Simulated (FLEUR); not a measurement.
# CrAgSe2: which magnetic order is lowest, part 2 of 3

Aim: find out whether CrAgSe2 carries moments, and which collinear order costs least.

FLEUR MaX-R8.1; PBE with U = 3.5 eV on Cr d; all-electron FLAPW, Dirac cores, scalar-relativistic bands.

So far. Step 2 (Start 1: ferro +): After 26 cycles the largest moment stands at 3.13 μB.

## 3. Order 2, typed as antiferro q=(0,0,1/2) +-

Another pattern of signs weighs the neighbour shells otherwise.

This order needs a doubled cell of 8 atoms. The mesh is halved along the doubled vector, so that both cells sample the same points. The k list default-1 (kpts.xml, not shown) is a Γ-centred 8×8×4 mesh.

inp.xml

```
<?xml version="1.0" encoding="UTF-8" standalone="no"?>
<fleurInput fleurInputVersion="0.39">
   <comment>
      CrAgSe2
   </comment>
   <calculationSetup>
      <cutoffs Kmax="3.61" Gmax="10.8" GmaxXC="10.8" numbands="0"/>
      <scfLoop itmax="120" minDistance="0.0001" maxIterBroyd="15" imix="Anderson" alpha="0.05" precondParam="0.0" spinf="2.0" sdNocoIR="T"/>
      <coreElectrons ctail="T" frcor="F" kcrel="0" coretail_lmax="0"/>
      <xcFunctional name="pbe" relativisticCorrections="F"/>
      <magnetism jspins="2"/>
      <soc l_soc="F" theta="0.0" phi="0.0" spav="F"/>
      <expertModes spex="0" secvar="F"/>
      <geometryOptimization l_f="F" forcealpha="1.0" forcemix="BFGS" epsdisp="0.00001" epsforce="0.00001"/>
      <ldaU l_linMix="F" mixParam="0.05" spinf="1.0"/>
   </calculationSetup>
   <cell>
      <bzIntegration valenceElectrons="126.0" mode="hist" fermiSmearingEnergy="0.00183747">
         <kPointListSelection listName="default-1"/>
         <xi:include xmlns:xi="http://www.w3.org/2001/XInclude" href="kpts.xml"> </xi:include>
      </bzIntegration>
      <xi:include xmlns:xi="http://www.w3.org/2001/XInclude" href="sym.xml"> </xi:include>
      <bulkLattice scale="1.0">
         <bravaisMatrix>
            <row-1>    3.4789857953885996     2.0085933855158751    13.3729618751489916</row-1>
            <row-2>   -3.4789857953885996     2.0085933855158751    13.3729618751489916</row-2>
            <row-3>    0.0000000000000000    -8.0343735420635003    26.7459237502979832</row-3>
         </bravaisMatrix>
      </bulkLattice>
   </cell>
   <atomSpecies>
      <species name="Chromium (3.001" element="Cr" atomicNumber="24">
         <mtSphere radius="2.27" gridPoints="751" logIncrement="0.016"/>
         <atomicCutoffs lmax="8" lnonsphr="6"/>
         <electronConfig flipSpins="F">
            <coreConfig>(1s1/2) (2s1/2) (2p1/2) (2p3/2)</coreConfig>
            <valenceConfig>(3s1/2) (3p1/2) (3p3/2) (4s1/2) (3d3/2) (3d5/2)</valenceConfig>
            <stateOccupation state="(4s1/2)" spinUp="0.5" spinDown="0.5"/>
            <stateOccupation state="(3d3/2)" spinUp="1.0005" spinDown="0.9995"/>
            <stateOccupation state="(3d5/2)" spinUp="3.0" spinDown="0.0"/>
         </electronConfig>
         <energyParameters s="4" p="4" d="3" f="4"/>
         <ldaU l="2" U="3.5" J="0.0" l_amf="F"/>
         <lo type="SCLO" l="0" n="3" eDeriv="0"/>
         <lo type="SCLO" l="1" n="3" eDeriv="0"/>
      </species>
      <species name="Chromium (-3.001" element="Cr" atomicNumber="24">
         <mtSphere radius="2.27" gridPoints="751" logIncrement="0.016"/>
         <atomicCutoffs lmax="8" lnonsphr="6"/>
         <electronConfig flipSpins="F">
            <coreConfig>(1s1/2) (2s1/2) (2p1/2) (2p3/2)</coreConfig>
            <valenceConfig>(3s1/2) (3p1/2) (3p3/2) (4s1/2) (3d3/2) (3d5/2)</valenceConfig>
            <stateOccupation state="(4s1/2)" spinUp="0.5" spinDown="0.5"/>
            <stateOccupation state="(3d3/2)" spinUp="0.9995" spinDown="1.0005"/>
            <stateOccupation state="(3d5/2)" spinUp="0.0" spinDown="3.0"/>
         </electronConfig>
         <energyParameters s="4" p="4" d="3" f="4"/>
         <ldaU l="2" U="3.5" J="0.0" l_amf="F"/>
         <lo type="SCLO" l="0" n="3" eDeriv="0"/>
         <lo type="SCLO" l="1" n="3" eDeriv="0"/>
      </species>
      <species name="Silver (Ag)" element="Ag" atomicNumber="47">
         <mtSphere radius="2.27" gridPoints="751" logIncrement="0.017"/>
         <atomicCutoffs lmax="8" lnonsphr="6"/>
         <electronConfig flipSpins="F">
            <coreConfig>(1s1/2) (2s1/2) (2p1/2) (2p3/2) (3s1/2) (3p1/2) (3p3/2) (4s1/2) (3d3/2) (3d5/2)</coreConfig>
            <valenceConfig>(4p1/2) (4p3/2) (5s1/2) (4d3/2) (4d5/2)</valenceConfig>
            <stateOccupation state="(5s1/2)" spinUp="0.500000" spinDown="0.500000"/>
         </electronConfig>
         <energyParameters s="5" p="5" d="4" f="4"/>
         <lo type="SCLO" l="1" n="4" eDeriv="0"/>
      </species>
      <species name="Selenium (Se)" element="Se" atomicNumber="34">
         <mtSphere radius="2.27" gridPoints="751" logIncrement="0.017"/>
         <atomicCutoffs lmax="8" lnonsphr="6"/>
         <electronConfig flipSpins="F">
            <coreConfig>(1s1/2) (2s1/2) (2p1/2) (2p3/2) (3s1/2) (3p1/2) (3p3/2)</coreConfig>
            <valenceConfig>(4s1/2) (3d3/2) (3d5/2) (4p1/2) (4p3/2)</valenceConfig>
            <stateOccupation state="(4p1/2)" spinUp="0.666667" spinDown="0.666667"/>
            <stateOccupation state="(4p3/2)" spinUp="1.333333" spinDown="1.333333"/>
         </electronConfig>
         <energyParameters s="4" p="4" d="3" f="4"/>
      </species>
   </atomSpecies>
   <atomGroups>
      <atomGroup species="Chromium (3.001">
         <relPos label="                   1">.0000000000 .0000000000 .0000000000</relPos>
         <force calculate="T" relaxXYZ="TTT"/>
      </atomGroup>
      <atomGroup species="Chromium (-3.001">
         <relPos label="                   2">.0000000000 .0000000000 1.000/2.000</relPos>
         <force calculate="T" relaxXYZ="TTT"/>
      </atomGroup>
      <atomGroup species="Silver (Ag)">
         <relPos label="                   3">.1480000000 .1480000000 .0740000000</relPos>
         <force calculate="T" relaxXYZ="TTT"/>
      </atomGroup>
      <atomGroup species="Silver (Ag)">
         <relPos label="                   4">.1480000000 .1480000000 -.4260000000</relPos>
         <force calculate="T" relaxXYZ="TTT"/>
      </atomGroup>
      <atomGroup species="Selenium (Se)">
         <relPos label="                   5">.2640000000 .2640000000 .1320000000</relPos>
         <force calculate="T" relaxXYZ="TTT"/>
      </atomGroup>
      <atomGroup species="Selenium (Se)">
         <relPos label="                   6">.2640000000 .2640000000 -.3680000000</relPos>
         <force calculate="T" relaxXYZ="TTT"/>
      </atomGroup>
      <atomGroup species="Selenium (Se)">
         <relPos label="                   7">-11.000/40.000 -11.000/40.000 .3625000000</relPos>
         <force calculate="T" relaxXYZ="TTT"/>
      </atomGroup>
      <atomGroup species="Selenium (Se)">
         <relPos label="                   8">-11.000/40.000 -11.000/40.000 -.1375000000</relPos>
         <force calculate="T" relaxXYZ="TTT"/>
      </atomGroup>
   </atomGroups>
   <output dos="F" band="F" slice="F">
      <bandDOS minEnergy="-.5*Htr" maxEnergy="0.5*Htr" sigma="0.015" storeEVData="T"/>
      <plotting iplot="0" polar="F">
         <plot TwoD="T" vec1="  1.0  0.0  0.0" vec2="  0.0  1.0  0.0" vec3="  0.0  0.0  1.0" zero="  0.0  0.0  0.0" file="plot"/>
      </plotting>
      <moessbauerParams electricFieldGradient="F" isomerShift="F" coreHyperfine="F" valenceHyperfine="F"/>
   </output>
</fleurInput>
```

crystal.txt

```
CrAgSe2
&input film=F cartesian=F /
1.84100000000  1.06290184560  7.07666666670
-1.84100000000  1.06290184560  7.07666666670
0.00000000000  -4.25160738240  14.15333333340
1.8897261246
1.0 1.0 1.0

8
24 0.00000000000  0.00000000000  0.00000000000 : 3.001
24 0.00000000000  0.00000000000  0.50000000000 : -3.001
47 0.14800000000  0.14800000000  0.07400000000
47 0.14800000000  0.14800000000  0.57400000000
34 0.26400000000  0.26400000000  0.13200000000
34 0.26400000000  0.26400000000  0.63200000000
34 0.72500000000  0.72500000000  0.36250000000
34 0.72500000000  0.72500000000  0.86250000000

&kpt div1=8 div2=8 div3=4 gamma=T /
```

Command:

```console
$ OMP_NUM_THREADS=1 inpgen -f crystal.txt > inpgen.log  # inp.xml is then edited as shown
$ OMP_NUM_THREADS=1 mpirun -n 4 fleur_MPI > fleur.log
```

The program printed:

```text
[banner, memory and clock lines left out]
Welcome to FLEUR        (www.flapw.de)
      MaX-Release 8.1          (www.max-centre.eu)

 ========== k-point set info ==========
 Selected k-point list: default-1
 k-point list type: mesh
 0 x 0 x 0
 Number of k points: 80

 ------------Calculation Setup---------------------------
 Number of PE/node        :            4
 Number of OMP-threads    :            1
 k-points in parallel     :            4
 pe's per k-point         :            1
 No of k-point loops      :           20
 Eigenvalue solver        :       lapack
 Number of basis functions:          954
 Approximate size of matrices (H+S) per k-point:         0.027 GB
 no density matrix found ... skipping LDA+U
 Reset of history
 Iteration:     1   Distance:      16.86937849 me/bohr^3
 Iteration:     2   Distance:      15.00955402 me/bohr^3
 Iteration:     3   Distance:      12.46187512 me/bohr^3
 Iteration:     4   Distance:       9.02026376 me/bohr^3
 Iteration:     5   Distance:      12.49330566 me/bohr^3
 Iteration:     6   Distance:       3.94407069 me/bohr^3
 Iteration:     7   Distance:       1.47473884 me/bohr^3
 Iteration:     8   Distance:       1.24198673 me/bohr^3
 Iteration:     9   Distance:       0.60834151 me/bohr^3
 Iteration:    10   Distance:       0.41251190 me/bohr^3
 Iteration:    11   Distance:       0.23407564 me/bohr^3
 Iteration:    12   Distance:       0.14355762 me/bohr^3
 Iteration:    13   Distance:       0.10982589 me/bohr^3
 Iteration:    14   Distance:       0.11240956 me/bohr^3
 Iteration:    15   Distance:       0.05082125 me/bohr^3
 Iteration:    16   Distance:       0.01870753 me/bohr^3
 Iteration:    17   Distance:       0.01541657 me/bohr^3
 Iteration:    18   Distance:       0.00862870 me/bohr^3
 Iteration:    19   Distance:       0.01139365 me/bohr^3
 Iteration:    20   Distance:       0.00709404 me/bohr^3
 Iteration:    21   Distance:       0.00276056 me/bohr^3
 Iteration:    22   Distance:       0.00250768 me/bohr^3
 Iteration:    23   Distance:       0.00088833 me/bohr^3
 Iteration:    24   Distance:       0.00051215 me/bohr^3
 Iteration:    25   Distance:       0.00037164 me/bohr^3
 Iteration:    26   Distance:       0.00013923 me/bohr^3
 Iteration:    27   Distance:       0.00005523 me/bohr^3

 ********************************************************************
 Run finished successfully
 Stop message:
   all done
 ********************************************************************

--- out.xml (last complete iteration) ---
<iteration numberForCurrentRun="   27" overallNumber="   27">
         [... left out ...]
         <bandgap value="0.6266958404" units="eV"/>
         <sumValenceSingleParticleEnergies value="-103.2450117812" units="Htr"/>
         <FermiEnergy value="0.2544145546" units="Htr"/>
         <valenceDensity>
            <mtCharges spin="1">
               <mtCharge atomType="1" total="7.7260962" s="1.1198541" p="3.1199147" d="3.4717366" f="0.0125527"/>
               <mtCharge atomType="2" total="4.6559071" s="1.0981866" p="3.0983407" d="0.4440096" f="0.0128037"/>
               <mtCharge atomType="3" total="7.5894339" s="0.1032236" p="3.0429286" d="4.4381154" f="0.0043174"/>
               <mtCharge atomType="4" total="7.5875541" s="0.1046119" p="3.0432813" d="4.4345350" f="0.0042949"/>
               <mtCharge atomType="5" total="7.0650619" s="0.7574648" p="1.2981913" d="5.0025548" f="0.0051124"/>
               <mtCharge atomType="6" total="7.1141102" s="0.7587965" p="1.3476028" d="5.0018430" f="0.0043683"/>
               <mtCharge atomType="7" total="7.1370476" s="0.7588231" p="1.3694614" d="5.0027234" f="0.0045396"/>
               <mtCharge atomType="8" total="7.1063323" s="0.7570627" p="1.3372413" d="5.0040852" f="0.0059663"/>
            </mtCharges>
            <mtCharges spin="2">
               <mtCharge atomType="1" total="4.6559071" s="1.0981866" p="3.0983407" d="0.4440096" f="0.0128037"/>
               <mtCharge atomType="2" total="7.7260962" s="1.1198541" p="3.1199147" d="3.4717366" f="0.0125527"/>
               <mtCharge atomType="3" total="7.5875541" s="0.1046119" p="3.0432813" d="4.4345350" f="0.0042949"/>
               <mtCharge atomType="4" total="7.5894339" s="0.1032236" p="3.0429286" d="4.4381154" f="0.0043174"/>
               <mtCharge atomType="5" total="7.1141102" s="0.7587965" p="1.3476028" d="5.0018430" f="0.0043683"/>
               <mtCharge atomType="6" total="7.0650619" s="0.7574648" p="1.2981913" d="5.0025548" f="0.0051124"/>
               <mtCharge atomType="7" total="7.1063323" s="0.7570627" p="1.3372413" d="5.0040852" f="0.0059663"/>
               <mtCharge atomType="8" total="7.1370476" s="0.7588231" p="1.3694614" d="5.0027234" f="0.0045396"/>
            </mtCharges>
            <spinDependentCharge spin="1" total="63.0000000" interstitial="7.0184565" mtSpheres="55.9815435"/>
            <spinDependentCharge spin="2" total="63.0000000" interstitial="7.0184565" mtSpheres="55.9815435"/>
            <totalCharge value="126.0000000000"/>
         </valenceDensity>
         [... left out ...]
         <magneticMomentsInMTSpheres units="muBohr">
            <globalMagMoment atomType="1" vec="0.00000   0.00000   3.07019"/>
            <localMagMoment atomType="1" vec="0.00000   0.00000   3.07019"/>
            <globalMagMoment atomType="2" vec="0.00000   0.00000  -3.07019"/>
            <localMagMoment atomType="2" vec="0.00000   0.00000  -3.07019"/>
            <globalMagMoment atomType="3" vec="0.00000   0.00000   0.00188"/>
            <localMagMoment atomType="3" vec="0.00000   0.00000   0.00188"/>
            <globalMagMoment atomType="4" vec="0.00000   0.00000  -0.00188"/>
            <localMagMoment atomType="4" vec="0.00000   0.00000  -0.00188"/>
            <globalMagMoment atomType="5" vec="0.00000   0.00000  -0.04905"/>
            <localMagMoment atomType="5" vec="0.00000   0.00000  -0.04905"/>
            <globalMagMoment atomType="6" vec="0.00000   0.00000   0.04905"/>
            <localMagMoment atomType="6" vec="0.00000   0.00000   0.04905"/>
            <globalMagMoment atomType="7" vec="0.00000   0.00000   0.03072"/>
            <localMagMoment atomType="7" vec="0.00000   0.00000   0.03072"/>
            <globalMagMoment atomType="8" vec="0.00000   0.00000  -0.03072"/>
            <localMagMoment atomType="8" vec="0.00000   0.00000  -0.03072"/>
         </magneticMomentsInMTSpheres>
         [... left out ...]
         <totalEnergy value="   -22457.1736022741" units="Htr">
            <sumOfEigenvalues value="   -13212.3155580681">
               <coreElectrons value="-13109.0705462869"/>
               <valenceElectrons value="-103.2450117812"/>
            </sumOfEigenvalues>
            <densityCoulombPotentialIntegral value="-35445.0088462760"/>
            <densityEffectivePotentialIntegral value="-36420.2958053806"/>
            <chargeDenXCDenIntegral value="-749.0355980860"/>
            <FockExchangeEnergyValence value="0.0000000000"/>
            <FockExchangeEnergyCore value="0.0000000000"/>
         [... left out ...]
            <atomTypeDependentContributions atomType="8">
[... rest left out ...]
```

The job ended after 27 min (4 MPI ranks of Arm Neoverse V1, shared host; peak memory 1 GiB; 1.8 h of CPU time).

Spin moment in the muffin-tin sphere by atom:

```csv
atom,spin moment in the muffin-tin sphere (μB)
Cr1,3.07
Cr2,-3.07
Ag3,0.00
Ag4,0.00
Se5,-0.05
Se6,0.05
Se7,0.03
Se8,-0.03
```

This step gave:

- free energy: -611090.8249 eV
- program's band gap on this mesh (in a metal only a level spacing): 0.6267 eV
- magnetization: 0 μB
- final state: antiferromagnetic

It lies 49.3 meV a seeded atom over the first start, and its largest moment is 3.07 μB against 3.13 μB.

[end of part 2 of 3]

[Logs and program files are shortened in this print: banners, set-up blocks, solver, clock and traceback lines can be left out without a mark of their own.]

[Logs are printed without paths, hosts, clocks, repeated set-up lines and the standing remarks that a program may print on its own settings, such as how far it seeks lower states.]

[Hosts, paths, dates, database ids (printed as entryN), source tags and the programs' standing remarks are cut or masked in the printed files.]

[Where a cell is said to come from a database of computed structures, the database is the Materials Project.]
